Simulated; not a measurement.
# Calculated records

### EuZn2Sb2 (P-3m1): phonons and vibrational spectra

It takes space group P-3m1 (No. 164, trigonal). Conventional cell: a = 4.479 Å, b = 4.479 Å, c = 7.244 Å, α = 90.00°, β = 90.00°, γ = 120.00°. Nearest to Eu lie 6 Sb at 3.21 Å. Nearest to Zn lie 4 Sb at 2.68 to 2.76 Å. Nearest to Sb lie 4 Zn at 2.68 to 2.76 Å and 3 Eu at 3.21 Å. Farther neighbours are not listed.

```
Eu Zn Sb
1.0
     4.47918    0.00000    0.00000
    -2.23959    3.87908    0.00000
     0.00000    0.00000    7.24444
Eu Zn Sb
1 2 2
Direct
  0.00000 0.00000 0.00000
  0.66667 0.33333 0.35716
  0.33333 0.66667 0.64284
  0.66667 0.33333 0.73752
  0.33333 0.66667 0.26248
```

```
method                                                  : DFT PBEsol, scalar-relativistic, plane waves, PAW; PAW set soft_1
program                                                 : unnamed code
settings of one run                                     : cutoff 420 eV, 9×9×6 k-mesh, 3×3×2 q-mesh, Gaussian occupations, smearing width 0.15 eV, collinear spin, PAW set soft 1, starting moments 7.46 0 0 0 0 μB
cost                                                    : 2 runs, 34 s in all on 1 × NVIDIA GB200 with 16 threads of Arm Neoverse V2, shared host (the runs of this entry)
notes                                                   : The run is spin-polarised, with a total moment of 6.93 μB a cell (absolute 7.10). The program’s warnings: given moment on shells and phonon interpolation lacks quadrupole term. The ferromagnetic order comes from parallel starting moments and need not be the ground state. With no gap, or one that is small against the smearing, the frequencies hang on the k mesh and the smearing, most of all near Kohn anomalies. The 4f shell is treated without a U, so valence and screening may be off. Spin-orbit coupling is left out, which can matter for the heavy elements here. [rest of the remark cut]
space group (within 0.01 Å)                             : P-3m1
volume per atom                                         : 25.2 Å³
electronic character                                    : no gap on this mesh
highest optical mode at the zone centre (no LO-TO term) : 175 cm⁻¹
lowest optical zone-centre mode                         : 48.1 cm⁻¹
lowest mode on the q mesh (acoustic modes at Γ apart)   : 15.3 cm⁻¹
highest frequency on the path or at a solved wavevector : 179 cm⁻¹
zero-point energy per atom                              : 20.2 meV
heat capacity at 300 K                                  : 24.3 J/(mol atoms K)
vibrational entropy at 300 K                            : 44.4 J/(mol atoms K)
Debye temperature (second moment)                       : 220 K
imaginary modes on the 3×3×2 q mesh                     : none
net magnetic moment of the cell as run                  : 6.93 μB
```

The structure is a minimum as far as tested: no mode is imaginary at the 6 irreducible wavevectors of the 3×3×2 mesh, and the softest away from the acoustic zeros lies at 15 cm⁻¹. The optical modes at Γ span 48 to 175 cm⁻¹.

**Lattice dynamics of BaAs2Ru2 (I4/mmm)**

The structure is tetragonal, space group I4/mmm (No. 139). Conventional cell: a = 4.143 Å, b = 4.143 Å, c = 12.052 Å, α = 90.00°, β = 90.00°, γ = 90.00°. Nearest to Ba lie 8 As at 3.43 Å and 8 Ru at 3.66 Å. Nearest to As lie 4 Ru at 2.41 Å and 4 Ba at 3.43 Å. Ru has 4 As at 2.41 Å and 4 Ru at 2.93 Å and 4 Ba at 3.66 Å nearest. Farther neighbours are not listed.

```
method                                                  : DFT PBEsol, scalar-relativistic, plane waves, PAW; PAW set soft_1
program                                                 : unnamed code
settings of one run                                     : cutoff 420 eV, 12×12×12 k-mesh, 4×4×4 q-mesh, Methfessel-Paxton occupations, smearing width 0.2 eV, PAW set soft 1
cost                                                    : 2 runs, 63 s in all on 1 × NVIDIA GB200 with 16 threads of Arm Neoverse V2, shared host (the runs of this entry)
notes                                                   : The program’s warnings: phonon interpolation lacks quadrupole term. With no gap, or one that is small against the smearing, the frequencies hang on the k mesh and the smearing, most of all near Kohn anomalies. Spin-orbit coupling is left out, which can matter for the heavy elements here. The PAW files were made for PBE and serve the other functionals too. A phonon run warned that its eigensolver left some bands unconverged in a pass. These are harmonic frequencies at zero temperature: anharmonic shifts, linewidths and thermal expansion are left out.
space group (within 0.01 Å)                             : I4/mmm
volume per atom                                         : 20.7 Å³
electronic character                                    : no gap on this mesh
highest optical mode at the zone centre (no LO-TO term) : 283 cm⁻¹
lowest optical zone-centre mode                         : 81.3 cm⁻¹
lowest mode on the q mesh (acoustic modes at Γ apart)   : 28.7 cm⁻¹
highest frequency on the path or at a solved wavevector : 288 cm⁻¹
zero-point energy per atom                              : 31.6 meV
heat capacity at 300 K                                  : 23.4 J/(mol atoms K)
vibrational entropy at 300 K                            : 34.4 J/(mol atoms K)
Debye temperature (second moment)                       : 350 K
imaginary modes on the 4×4×4 q mesh                     : none
```

The structure is a minimum as far as tested: no mode is imaginary at the 13 irreducible wavevectors of the 4×4×4 mesh, and the softest away from the acoustic zeros lies at 29 cm⁻¹. The optical modes at Γ span 81 to 283 cm⁻¹.

**SmMn2Ge2 (Cm): phonons and vibrational spectra**

The structure is monoclinic, space group Cm (No. 8). Conventional cell: a = 11.477 Å, b = 3.960 Å, c = 3.992 Å, α = 90.00°, β = 110.17°, γ = 90.00°. Nearest to Sm lie 8 Ge at 3.08 to 3.12 Å and 8 Mn at 3.31 to 3.40 Å. Nearest to Mn lie 4 Ge at 2.42 Å and 4 Mn at 2.81 to 2.82 Å and 4 Sm at 3.31 to 3.40 Å. Mn has 4 Ge at 2.42 to 2.43 Å and 4 Mn at 2.81 to 2.82 Å and 4 Sm at 3.33 to 3.36 Å nearest. Nearest to Ge lie 4 Mn at 2.42 to 2.43 Å and 1 Ge at 2.62 Å and 4 Sm at 3.10 to 3.12 Å. Nearest to Ge lie 4 Mn at 2.42 Å and 1 Ge at 2.62 Å and 4 Sm at 3.08 to 3.10 Å. Farther neighbours are not listed.

```
Sm Mn Ge
1.0
    -3.96011    0.00000    0.00000
    -1.98006    1.98730   -5.38317
     0.00000   -7.98458   -0.01332
Sm Mn Ge
2 4 4
Direct
  0.99821 0.00357 0.50259
  0.99821 0.00357 0.00259
  0.25145 0.49710 0.12333
  0.25145 0.49710 0.62333
  0.75003 0.49995 0.37487
  0.75003 0.49995 0.87487
  0.62184 0.75631 0.18899
  0.62184 0.75631 0.68899
  0.37847 0.24307 0.31022
  0.37847 0.24307 0.81022
```

```
method                                            : DFT PBEsol, scalar-relativistic, plane waves, PAW; PAW set soft_1
program                                           : unnamed code
settings of one run                               : cutoff 420 eV, 12×12×6 k-mesh, Gaussian occupations, smearing width 0.15 eV, collinear spin, PAW set soft 1, starting moments -6.03 6.03 -2.57 2.57 -2.57 2.57 0 0 0 0 μB
cost                                              : 1 run, 8.6 min in all on 1 × NVIDIA GB200 with 16 threads of Arm Neoverse V2, shared host (the runs of this entry)
notes                                             : In doubt: a part-filled 4f shell, where there is one, can sit in one of many states (in some of the runs), so energies may not be the lowest and differences between runs may mislead; derivatives with an open 4f shell can jump between states (in some of the runs), which bears on forces and vibrations. The run is spin-polarised, with a total moment of 0.00 μB a cell (absolute 21.84). The program’s warnings: given moment on shells and magnetic order settling ended. The magnetic order is imposed (antiferromagnetic, q = (0.5, 0, 0), in the reciprocal basis of the primitive cell) and the runs use its cell of 10 atoms, a multiple of the chemical cell, so that Γ here also holds zone-boundary modes of the chemical cell; it can lower the symmetry of the database entry. [rest of the remark cut]
space group (within 0.01 Å)                       : Cm
volume per atom                                   : 17.0 Å³
electronic character                              : no gap on this mesh
imaginary modes at Γ (the only wavevector solved) : none
net magnetic moment of the cell as run            : 1.4e-6 μB
```

No mode at the zone centre of the cell as run is imaginary. The optical modes at Γ span 82 to 275 cm⁻¹.

### CeSi2Ru (P2_1/m): phonons and vibrational spectra

It takes space group P2_1/m (No. 11, monoclinic). The conventional cell has a = 4.405 Å, b = 4.064 Å, c = 8.153 Å, α = 90.00°, β = 103.14°, γ = 90.00°. Ce has 9 Si at 2.97 to 3.23 Å and 2 Ru at 3.17 Å nearest. Si has 1 Ru at 2.38 Å and 2 Si at 2.47 Å and 6 Ce at 3.11 to 3.23 Å nearest. Nearest to Si lie 4 Ru at 2.33 to 2.40 Å and 2 Si at 2.51 Å and 3 Ce at 2.97 to 3.11 Å. Nearest to Ru lie 5 Si at 2.33 to 2.40 Å and 2 Ru at 3.06 Å and 2 Ce at 3.17 Å. Farther neighbours are not listed.

```
method                                                  : DFT PBEsol, scalar-relativistic, plane waves, PAW; PAW set soft_1
program                                                 : unnamed code
settings of one run                                     : cutoff 420 eV, 8×12×6 k-mesh, 4×4×2 q-mesh, Methfessel-Paxton occupations, smearing width 0.2 eV, PAW set soft 1
cost                                                    : 2 runs, 96 s in all on 1 × NVIDIA GB200 with 16 threads of Arm Neoverse V2, shared host (the runs of this entry)
notes                                                   : The program’s warnings: image ties in doubt and phonon interpolation lacks quadrupole term. Some magnetic starts kept moments in single points, but the one carried on lost them, and the others were not relaxed, so the runs shown are non-magnetic; if the real compound is magnetic, its cell and modes can differ much. With no gap, or one that is small against the smearing, the frequencies hang on the k mesh and the smearing, most of all near Kohn anomalies. The phonon runs are without spin polarisation, although Ce often carries a moment. The 4f shell is treated without a U, so valence and screening may be off. [rest of the remark cut]
space group (within 0.01 Å)                             : P2_1/m
volume per atom                                         : 17.8 Å³
electronic character                                    : no gap on this mesh
highest optical mode at the zone centre (no LO-TO term) : 459 cm⁻¹
lowest optical zone-centre mode                         : 93.1 cm⁻¹
lowest mode on the q mesh (acoustic modes at Γ apart)   : 58.1 cm⁻¹
highest frequency on the path or at a solved wavevector : 480 cm⁻¹
zero-point energy per atom                              : 42.9 meV
heat capacity at 300 K                                  : 22.1 J/(mol atoms K)
vibrational entropy at 300 K                            : 27.5 J/(mol atoms K)
Debye temperature (second moment)                       : 482 K
imaginary modes on the 4×4×2 q mesh                     : none
```

The structure is a minimum as far as tested: no mode is imaginary at the 18 irreducible wavevectors of the 4×4×2 mesh, and the softest away from the acoustic zeros lies at 58 cm⁻¹. The optical modes at Γ span 93 to 459 cm⁻¹.

**Lattice dynamics of Ba2CuHgO4 (P4/mmm)**

The structure is tetragonal, space group P4/mmm (No. 123). The conventional cell has a = 3.853 Å, b = 3.853 Å, c = 9.551 Å, α = 90.00°, β = 90.00°, γ = 90.00°. Ba has 8 O at 2.69 to 2.88 Å nearest. Cu has 4 O at 1.93 Å nearest. Hg has 2 O at 1.97 Å nearest. O has 1 Hg at 1.97 Å and 1 Cu at 2.80 Å and 4 Ba at 2.88 Å nearest. Nearest to O lie 2 Cu at 1.93 Å and 4 Ba at 2.69 Å. Farther neighbours and most contacts between anions are not listed.

```
method                                                  : DFT PBEsol, scalar-relativistic, plane waves, PAW; PAW set soft_1
program                                                 : unnamed code
settings of one run                                     : cutoff 420 eV, 12×12×4 k-mesh, 4×4×1 q-mesh, Methfessel-Paxton occupations, smearing width 0.2 eV, PAW set soft 1
cost                                                    : 2 runs, 27 s in all on 1 × NVIDIA GB200 with 16 threads of Arm Neoverse V2, shared host (the runs of this entry)
notes                                                   : This run has no spin polarisation, although Cu can carry a moment. The program’s warnings: vibrations at or below zero. The q mesh is too sparse to interpolate, so only the solved wavevectors are given. With no gap, or one that is small against the smearing, the frequencies hang on the k mesh and the smearing, most of all near Kohn anomalies. The phonon runs are without spin polarisation, although the cell has an odd electron count. Spin-orbit coupling is left out, which can matter for the heavy elements here. The PAW files were made for PBE and serve the other functionals too. A phonon run warned that its eigensolver left some bands unconverged in a pass. [rest of the remark cut]
space group (within 0.01 Å)                             : P4/mmm
volume per atom                                         : 17.7 Å³
electronic character                                    : no gap on this mesh
highest optical mode at the zone centre (no LO-TO term) : 612 cm⁻¹
lowest optical zone-centre mode                         : 57.6 cm⁻¹
lowest mode on the q mesh (acoustic modes at Γ apart)   : 39.0 cm⁻¹
imaginary modes on the 4×4×1 q mesh                     : none
```

The structure is a minimum as far as tested: no mode is imaginary at the 6 irreducible wavevectors of the 4×4×1 mesh, and the softest away from the acoustic zeros lies at 39 cm⁻¹. The optical modes at Γ span 58 to 612 cm⁻¹.

**GaGeTe (R-3m): from the cell to its phonons**

The structure is trigonal, space group R-3m (No. 166). Conventional cell: a = 4.050 Å, b = 4.050 Å, c = 34.913 Å, α = 90.00°, β = 90.00°, γ = 120.00°. Nearest to Ga lie 1 Ge at 2.43 Å and 3 Te at 2.66 Å. Nearest to Ge lie 1 Ga at 2.43 Å and 3 Ge at 2.47 Å. Nearest to Te lie 3 Ga at 2.66 Å. Farther neighbours and most contacts between anions are not listed.

```xyz
6
Lattice="2.0252 1.1692 11.6375 -2.0252 1.1692 11.6375 0.0000 -2.3385 11.6375" Properties=species:S:1:pos:R:3 pbc="T T T"
Ga    0.0000    0.0000    8.8056
Ga    0.0000    0.0000   26.1070
Ge    0.0000    0.0000   11.2378
Ge    0.0000    0.0000   23.6748
Te    0.0000    0.0000    4.0995
Te    0.0000    0.0000   30.8131
```

```
method                                                  : DFT PBEsol, scalar-relativistic, plane waves, PAW; PAW set soft_1
program                                                 : unnamed code
settings of one run                                     : cutoff 420 eV, 9×9×9 k-mesh, 3×3×3 q-mesh, fixed occupations, PAW set soft 1
cost                                                    : 2 runs, 1.9 min in all on 1 × NVIDIA GB200 with 16 threads of Arm Neoverse V2, shared host (the runs of this entry)
notes                                                   : In doubt: the program warns that the response may not be converged on this k-mesh (in some of the runs), which bears on dielectric and field responses. The program’s warnings: metallic iterate and phonon interpolation lacks quadrupole term. The program warns that the interpolation holds no quadrupole term, so branches close to Γ can be off in this crystal. Spin-orbit coupling is left out, which can matter for the heavy elements here. The PAW files were made for PBE and serve the other functionals too. These are harmonic frequencies at zero temperature: anharmonic shifts, linewidths and thermal expansion are left out.
space group (within 0.01 Å)                             : R-3m
volume per atom                                         : 27.6 Å³
gap on the k-mesh                                       : 0.282 eV
highest optical mode at the zone centre (no LO-TO term) : 287 cm⁻¹
top of the zone-centre spectrum with the field          : 287 cm⁻¹
lowest optical zone-centre mode                         : 39.0 cm⁻¹
lowest mode on the q mesh (acoustic modes at Γ apart)   : 12.2 cm⁻¹
highest frequency on the path or at a solved wavevector : 288 cm⁻¹
zero-point energy per atom                              : 27.6 meV
heat capacity at 300 K                                  : 23.7 J/(mol atoms K)
vibrational entropy at 300 K                            : 38.5 J/(mol atoms K)
Debye temperature (second moment)                       : 312 K
imaginary modes on the 3×3×3 q mesh                     : none
```

The structure is a minimum as far as tested: no mode is imaginary at the 6 irreducible wavevectors of the 3×3×3 mesh, and the softest away from the acoustic zeros lies at 12 cm⁻¹. Without the field, the optical modes at Γ span 39 to 287 cm⁻¹.

[Logs are printed without paths, hosts, clocks, repeated set-up lines and the standing remarks that a program may print on its own settings, such as how far it seeks lower states.]

[Hosts, paths, dates, database ids (printed as entryN), source tags and the programs' standing remarks are cut or masked in the printed files.]
